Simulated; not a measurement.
# Cost against accuracy in the optics of NiH2O2 (model structure)

Settings are changed, step by step, from a base run on NiH2O2 (model structure). The cell was made here by substitution or stacking, whether or not such a phase is known.

Program: an electronic-structure code. Level of theory: DFT, PBE, plane-wave PAW, default files, scalar-relativistic, independent-particle optical response without local fields. Results are calculated unless marked as measured.

## (1) Starting point

The cell holds 5 atoms: 1 Ni, 2 O and 2 H. Its edges and angles: a = 3.004 Å, b = 3.004 Å, c = 31.391 Å, α = 90.0°, β = 90.0°, γ = 60.0°. All Mg replaced by Ni in a single layer of MgH2O2. Vacuum lies along c. The height across the vacuum is the one that the program set for its solve, not the one typed.

## (2) Relaxation

The structure was built or cut out here, so it is relaxed before any spectrum is computed.

This step: DFT, PBE, plane-wave PAW, default files, scalar-relativistic, relaxation.

The input, input.yaml:

```yaml
crystal:
  lattice:
    - [3.00422567, 0.0, 0.0]
    - [1.50211284, 2.60173575, 0.0]
    - [0.0, 0.0, 19.9770838]
  atoms:
    - { symbol: Ni, position: [0.3333, 0.3333, 0.5], spin: 1.0 }
    - { symbol: O, position: [0.0, 0.0, 0.54992885] }
    - { symbol: O, position: [0.6666, 0.6666, 0.45007115] }
    - { symbol: H, position: [0.9717, 0.9717, 0.59499494] }
    - { symbol: H, position: [0.6949, 0.6949, 0.40500506] }
  periodic: [true, true, false]
magnetization:
  spin_polarized: true
kpoints:
  mp_grid: { grid: [10, 10, 1] }
scf:
  occupations: { method: fermi_dirac, width: 0.05 }
hamiltonian:
  xc: pbe
  pseudopotentials: { kind: paw }
output:
  forces: true
  stress: true
relax:
  f_tol: 0.02
  max_steps: 50
  cell: {}
```

Launch:

```console
$ dft run input.yaml --threads 4 --pin off --max-ram 8192MiB --backend cpu --events-out ev --progress --plain --runs-dir out
```

Numbers of over 12 decimals in the logs are rounded to 6 here.

Log:

```text
[...]
- [3.157870, 8.702127438360868e-5, 0]
    - [1.579011, 2.734752, 0]
    - [0, 0, 31.390888]
  atoms:
    - { symbol: Ni, position: [0.3333, 0.333300, 0.318199] }
    - { symbol: O, position: [-3.291534848721399e-5, -3.2915348487213024e-5, 0.349934] }
    - { symbol: O, position: [0.666633, 0.666633, 0.286464] }
    - { symbol: H, position: [1.000006, 1.000006, 0.380775] }
    - { symbol: H, position: [0.666594, 0.666594, 0.255622] }
[key lines of the parts left out:]
SCF converged after 10 iterations
Magnetization: 2.0000 μB (17.0000 up, 15.0000 down)
Free energy (F): -7005.448686 eV
Fermi energy:    -1.940497 eV
P = ½ c Tr σ = 0.0152 N/m
```

Elapsed: 18 s, on 4 threads of AMD EPYC 9R45, shared host; peak memory 0.86 GiB; 66 s of CPU time.

With the open boundary the program solves in a cell lengthened to 31.4 Å along the normal; volumes below are of that cell.

Relaxation path:

| step | energy less that of the first step (eV) | largest force component (eV/Å) | volume (Å³) |
| --- | --- | --- | --- |
| 1 | 0.0000 | 3.2712 | 245.36 |
| 2 | -0.2720 | 0.6857 | 253.98 |
| 3 | -0.3290 | 0.0943 | 263.97 |
| 4 | -0.3319 | 0.1407 | 267.43 |
| 5 | -0.3360 | 0.0132 | 267.45 |
| 6 | -0.3361 | 0.0006 | 267.47 |
| 7* | -0.3684 | 0.0043 | 267.47 |
| 8 | -0.3680 | 0.0046 | 270.42 |
| 9 | -0.3675 | 0.0021 | 271.09 |
| 10* | -0.3707 | 0.0025 | 271.09 |

Relaxation steps marked * repeat the geometry before them on a plane-wave basis chosen anew for their cell, so energy and pressure can jump there.

Forces are held to the 4 operations that the run works with; a distortion that breaks them can't arise in this run.

| cell as run | before | after | change |
| --- | --- | --- | --- |
| a (Å) | 3.004 | 3.158 | +5.1 % |
| b (Å) | 3.004 | 3.158 | +5.1 % |

The atoms that moved most (Å, along periodic axes as changes of fractional coordinates times the final cell, across vacuum about the mean position):

| atom | dx | dy | dz | length |
| --- | --- | --- | --- | --- |
| H4 | 0.134 | 0.077 | 0.067 | 0.169 |
| H5 | -0.134 | -0.077 | -0.067 | 0.169 |

The relaxed structure:

```xyz
5
Lattice="3.1579 0.0001 0.0000 1.5790 2.7348 0.0000 0.0000 0.0000 31.3909" Properties=species:S:1:pos:R:3
Ni    1.5788    0.9115    9.9885
O    -0.0002   -0.0001   10.9847
O     3.1578    1.8231    8.9923
H     4.7369    2.7349   11.9529
H     3.1576    1.8230    8.0242
```

The relaxation ends with a largest force component of 0.0025 eV/Å.

## (3) Spectrum

With the density converged, the vertical transitions are summed over the zone.

This step: DFT, PBE, plane-wave PAW, default files, scalar-relativistic, independent-particle optical response without local fields.

The input, input.yaml:

```yaml
crystal:
  lattice:
    - [3.1578703158, 8.70213e-05, 0.0]
    - [1.5790105258, 2.7347524016, 0.0]
    - [0.0, 0.0, 18.93]
  atoms:
    - { symbol: Ni, position: [0.3333, 0.3333, 0.5], spin: 1.0 }
    - { symbol: O, position: [-3.29153e-05, -3.29153e-05, 0.5526251089] }
    - { symbol: O, position: [0.6666329153, 0.6666329153, 0.4473748911] }
    - { symbol: H, position: [1.0000059352, 1.0000059352, 0.6037683767] }
    - { symbol: H, position: [0.6665940648, 0.6665940648, 0.3962316233] }
magnetization:
  spin_polarized: true
kpoints:
  mp_grid: { grid: [10, 10, 1] }
scf:
  occupations: { method: gaussian, width: 0.02 }
hamiltonian:
  xc: pbe
  pseudopotentials: { kind: paw }
output:
  optics:
    e_range: [0, 10]
    de: 0.05
    sigma: 0.05
    nscf_kmesh: { grid: [15, 15, 1] }
    bands: { spectra_wanted_up_to: 10 }
```

Log:

```text
[...]
Crystal: 5 atoms, lattice volume = 163.477 Å³
Basis set: ecut = 420 eV, 3147 PW (Γ)
Bands: 22, of which v1, the nominal top of the filled ones, is band 16 counted from 1 (15 counted from 0)
[...]
k-points: 31 of 100
[...]
SCF 1 converged in 15 iterations: F = -7005.448721 eV  dr2 = 1.19e-13
[...]
SCF converged after 15 iterations
Magnetization: 2.0000 μB (17.0000 up, 15.0000 down)
[...]
Free energy (F): -7005.448721 eV
[...]
Fermi energy:    0.352430 eV
[...]
(head of the table of spectra)
# eps_inf(xx yy zz) = 1.891409 1.891393 1.743163
# eps_inf_bands = all
# eps_inf_summed_bands(xx yy zz) = 1.803168 1.803151 1.661095
# eps_inf_completed(xx yy zz) = 1.891409 1.891393 1.743163
# k_sum = mesh_cells
# eps2_relative_error = 0.0016
# eps_inf_relative_error = 0.0053
# f_sum_n_eff(xx yy zz) = 8.078909 8.078970 9.713885 of n_electrons = 32.000000
# f_sum_n_eff_momentum_only(xx yy zz) = 6.966964 6.967340 8.564063
# n_bands = 39
# n_bands_set_by = photon_energy
# valid_up_to_ev = 13.410926
# evaluated_top_ev = 124.200000
# all_electron_strengths = true
# band_completion = completed
# lanczos_steps = 11
# wanted_up_to_ev = 10.000000
# change_inside_cells = 0.0016 (estimated)
```

The job ended after 27 s (4 threads; peak memory 1.8 GiB).

This step gave:

- magnetization: 2.000 μB
- absolute magnetization: 2.044 μB
- site moments: 1.597, 0.07159, 0.07159, 0.001403, 0.001403 μB
- static polarisability along x: 1.343 Å
- onset (0.5 % absorbance, or the direct gap if higher): 1.712 eV
- strongest absorbance peak: 5.398 eV
- peak absorbance: 9.364 %
- least direct gap on the mesh: 1.095 eV
- bands summed: 39
- spectra valid up to: 13.41 eV
- program's estimate of the k-sum error in Im epsilon: 0.16 %
- electrons in the f-sum: 8.079

The absorbance of the free sheet, E ∥ x or y has structure finer than the step of the table below, so its rows give means over 0.25 eV, whole bins alone (the curve runs from 0 to 10 eV). Peaks (eV: height): 2.300: 2.17, 5.050: 8.52, 5.400: 9.36.

Absorbance of the free sheet, E ∥ x or y against photon energy; means over each step:

photon energy (eV), absorbance of the free sheet, E ∥ x or y (%) and a bar:
```
     0.75       0.00 
     1.00       0.00 
     1.25       0.03 
     1.50       0.13 #
     1.75       0.78 ###
     2.00       1.19 #####
     2.25       1.74 #######
     2.50       1.00 ####
     2.75       0.41 ##
     3.00       0.45 ##
     3.25       0.45 ##
     3.50       0.83 ####
     3.75       1.15 #####
     4.00       1.70 #######
     4.25       1.98 #########
     4.50       2.75 ############
     4.75       3.64 ################
     5.00       6.97 ##############################
     5.25       6.18 ###########################
     5.50       6.80 #############################
     5.75       5.17 ######################
     6.00       2.98 #############
     6.25       1.49 ######
     6.50       1.48 ######
     6.75       1.56 #######
     7.00       1.36 ######
     7.25       1.40 ######
     7.50       1.60 #######
     7.75       1.66 #######
     8.00       2.07 #########
     8.25       2.04 #########
     8.50       2.52 ###########
     8.75       2.98 #############
     9.00       3.33 ##############
     9.25       3.92 #################
     9.50       3.74 ################
     9.75       3.89 #################
```

## (4) Functional PBEsol

Another local or semilocal functional on the same cell shows how much of the result is the choice of functional.

This step: DFT, PBEsol, plane-wave PAW, default files, scalar-relativistic, independent-particle optical response without local fields.

Edit input.yaml of step 3 so:

```diff
@@ -18,3 +18,3 @@
 hamiltonian:
-  xc: pbe
+  xc: pbesol
   pseudopotentials: { kind: paw }
```

Log:

```text
[...]
Crystal: 5 atoms, lattice volume = 163.477 Å³
Basis set: ecut = 420 eV, 3147 PW (Γ)
Bands: 22, of which v1, the nominal top of the filled ones, is band 16 counted from 1 (15 counted from 0)
[...]
k-points: 31 of 100
[...]
SCF 1 converged in 15 iterations: F = -6956.859952 eV  dr2 = 1.17e-13
[...]
SCF converged after 15 iterations
Magnetization: 2.0000 μB (17.0000 up, 15.0000 down)
[...]
Free energy (F): -6956.859952 eV
[...]
Fermi energy:    0.391485 eV
[...]
(head of the table of spectra)
# eps_inf(xx yy zz) = 1.970640 1.970620 1.757362
# eps_inf_bands = all
# eps_inf_summed_bands(xx yy zz) = 1.883079 1.883058 1.676240
# eps_inf_completed(xx yy zz) = 1.970640 1.970620 1.757362
# k_sum = mesh_cells
# eps2_relative_error = 0.0013
# eps_inf_relative_error = 0.0051
# f_sum_n_eff(xx yy zz) = 8.195702 8.195807 9.807784 of n_electrons = 32.000000
# f_sum_n_eff_momentum_only(xx yy zz) = 7.086124 7.086706 8.648402
# n_bands = 39
# n_bands_set_by = photon_energy
# valid_up_to_ev = 13.275430
# evaluated_top_ev = 123.800000
# all_electron_strengths = true
# band_completion = completed
# lanczos_steps = 11
# wanted_up_to_ev = 10.000000
# change_inside_cells = 0.0017 (estimated)
```

Wall time 27 s (4 threads); peak memory 1.7 GiB; 88 s of CPU time.

Numbers from this step:

- absolute magnetization: 2.047 μB
- site moments: 1.583, 0.07511, 0.07511, 0.001344, 0.001344 μB
- static polarisability along x: 1.462 Å
- onset (0.5 % absorbance, or the direct gap if higher): 1.514 eV
- strongest absorbance peak: 5.311 eV
- peak absorbance: 9.494 %
- least direct gap on the mesh: 1.104 eV
- spectra valid up to: 13.28 eV
- program's estimate of the k-sum error in Im epsilon: 0.13 %
- electrons in the f-sum: 8.196

The absorbance of the free sheet has structure finer than the step of the table below, so its rows give means over 0.5 eV, whole bins alone (the curve runs from 0 to 10 eV). Peaks (eV: height): base run 2.30: 2.17, 5.05: 8.52, 5.40: 9.36; functional PBEsol 2.05: 2.41, 4.95: 8.48, 5.30: 9.41, 5.60: 6.93.

The runs together. The absorbance of the free sheet by photon energy; means over each step:

| photon energy (eV) | base run (%) | functional PBEsol (%) |
| --- | --- | --- |
| 0.5 | 0 | 0 |
| 1.0 | 0.00545 | 0.00502 |
| 1.5 | 0.189 | 0.621 |
| 2.0 | 1.25 | 1.72 |
| 2.5 | 1.10 | 0.468 |
| 3.0 | 0.429 | 0.409 |
| 3.5 | 0.802 | 0.763 |
| 4.0 | 1.60 | 1.97 |
| 4.5 | 2.70 | 3.19 |
| 5.0 | 5.95 | 6.40 |
| 5.5 | 6.58 | 6.60 |
| 6.0 | 2.95 | 2.41 |
| 6.5 | 1.48 | 1.48 |
| 7.0 | 1.38 | 1.50 |
| 7.5 | 1.59 | 1.66 |
| 8.0 | 1.96 | 2.11 |
| 8.5 | 2.48 | 2.61 |
| 9.0 | 3.42 | 3.70 |
| 9.5 | 3.82 | 3.87 |

The static polarisability goes from 1.34 to 1.46 Å, the least direct gap goes from 1.09 to 1.10 eV, the onset goes from 1.71 to 1.51 eV and the strongest peak goes from 5.40 to 5.31 eV, at about the same cost.

## (5) Scissors of 0.8 eV

A scissors shift moves all empty bands up rigidly, as a cheap stand-in for the quasiparticle correction.

This step: DFT, PBE, plane-wave PAW, default files, scalar-relativistic, independent-particle optical response without local fields.

Edit input.yaml of step 4 so:

```diff
@@ -18,3 +18,3 @@
 hamiltonian:
-  xc: pbesol
+  xc: pbe
   pseudopotentials: { kind: paw }
@@ -25,2 +25,3 @@
     sigma: 0.05
+    scissors: 0.8
     nscf_kmesh: { grid: [15, 15, 1] }
```

Log:

```text
[...]
Crystal: 5 atoms, lattice volume = 163.477 Å³
Basis set: ecut = 420 eV, 3147 PW (Γ)
Bands: 22, of which v1, the nominal top of the filled ones, is band 16 counted from 1 (15 counted from 0)
[...]
k-points: 31 of 100
[...]
SCF 1 converged in 15 iterations: F = -7005.448721 eV  dr2 = 1.19e-13
[...]
SCF converged after 15 iterations
Magnetization: 2.0000 μB (17.0000 up, 15.0000 down)
[...]
Free energy (F): -7005.448721 eV
[...]
Fermi energy:    0.352430 eV
[...]
(head of the table of spectra)
# eps_inf(xx yy zz) = 1.770092 1.770079 1.670715
# eps_inf_bands = all
# eps_inf_summed_bands(xx yy zz) = 1.668037 1.668023 1.571701
# eps_inf_completed(xx yy zz) = 1.770092 1.770079 1.670715
# k_sum = mesh_cells
# eps2_relative_error = 0.0015
# eps_inf_relative_error = 0.0058
# f_sum_n_eff(xx yy zz) = 7.368339 7.368178 8.914918 of n_electrons = 32.000000
# f_sum_n_eff_momentum_only(xx yy zz) = 6.445520 6.446148 7.900609
# n_bands = 36
# n_bands_set_by = photon_energy
# valid_up_to_ev = 13.184956
# evaluated_top_ev = 123.550000
# all_electron_strengths = true
# band_completion = completed
# lanczos_steps = 12
# wanted_up_to_ev = 10.000000
# change_inside_cells = 0.0023 (estimated)
```

The job ended after 29 s (4 threads; peak memory 1.7 GiB).

This step gave:

| Item | Value |
| --- | --- |
| absolute magnetization | 2.044 μB |
| site moments | 1.597, 0.07159, 0.07159, 0.001403, 0.001403 μB |
| static polarisability along x | 1.160 Å |
| onset (0.5 % absorbance, or the direct gap if higher) | 2.417 eV |
| strongest absorbance peak | 6.198 eV |
| peak absorbance | 10.60 % |
| least direct gap on the mesh | 1.895 eV |
| bands summed | 36 |
| spectra valid up to | 13.18 eV |
| program's estimate of the k-sum error in Im epsilon | 0.15 % |
| electrons in the f-sum | 7.368 |

The absorbance of the free sheet has structure finer than the step of the table below, so its rows give means over 0.25 eV, whole bins alone (the curve runs from 0 to 10 eV). Peaks (eV: height): base run 2.300: 2.17, 5.050: 8.52, 5.400: 9.36; scissors of 0.8 eV 3.100: 2.90, 5.850: 9.73, 6.200: 10.6.

The runs together. Absorbance of the free sheet against photon energy; means over each step:

| photon energy (eV) | base run (%) | scissors of 0.8 eV (%) |
| --- | --- | --- |
| 0.75 | 0 | 0 |
| 1.00 | 0.00133 | 0 |
| 1.25 | 0.0291 | 0 |
| 1.50 | 0.128 | 0 |
| 1.75 | 0.779 | 4.7e-4 |
| 2.00 | 1.19 | 0.0353 |
| 2.25 | 1.74 | 0.122 |
| 2.50 | 1.00 | 0.849 |
| 2.75 | 0.413 | 1.73 |
| 3.00 | 0.455 | 2.15 |
| 3.25 | 0.448 | 1.65 |
| 3.50 | 0.828 | 0.603 |
| 3.75 | 1.15 | 0.536 |
| 4.00 | 1.70 | 0.568 |
| 4.25 | 1.98 | 0.895 |
| 4.50 | 2.75 | 1.33 |
| 4.75 | 3.64 | 1.86 |
| 5.00 | 6.97 | 2.24 |
| 5.25 | 6.18 | 3.09 |
| 5.50 | 6.80 | 3.88 |
| 5.75 | 5.17 | 7.35 |
| 6.00 | 2.98 | 6.97 |
| 6.25 | 1.49 | 8.09 |
| 6.50 | 1.48 | 6.35 |
| 6.75 | 1.56 | 3.63 |
| 7.00 | 1.36 | 1.96 |
| 7.25 | 1.40 | 1.60 |
| 7.50 | 1.60 | 1.77 |
| 7.75 | 1.66 | 1.54 |
| 8.00 | 2.07 | 1.50 |
| 8.25 | 2.04 | 1.73 |
| 8.50 | 2.52 | 1.83 |
| 8.75 | 2.98 | 2.16 |
| 9.00 | 3.33 | 2.25 |
| 9.25 | 3.92 | 2.62 |
| 9.50 | 3.74 | 3.14 |
| 9.75 | 3.89 | 3.53 |

The static polarisability goes from 1.34 to 1.16 Å, the least direct gap goes from 1.09 to 1.89 eV, the onset goes from 1.71 to 2.42 eV and the strongest peak goes from 5.40 to 6.20 eV, at about the same cost.

(Part 1 of 2 ends here.)

[Logs are printed without paths, hosts, clocks, repeated set-up lines and the standing remarks that a program may print on its own settings, such as how far it seeks lower states.]

[Hosts, paths, dates, database ids (printed as entryN), source tags and the programs' standing remarks are cut or masked in the printed files.]
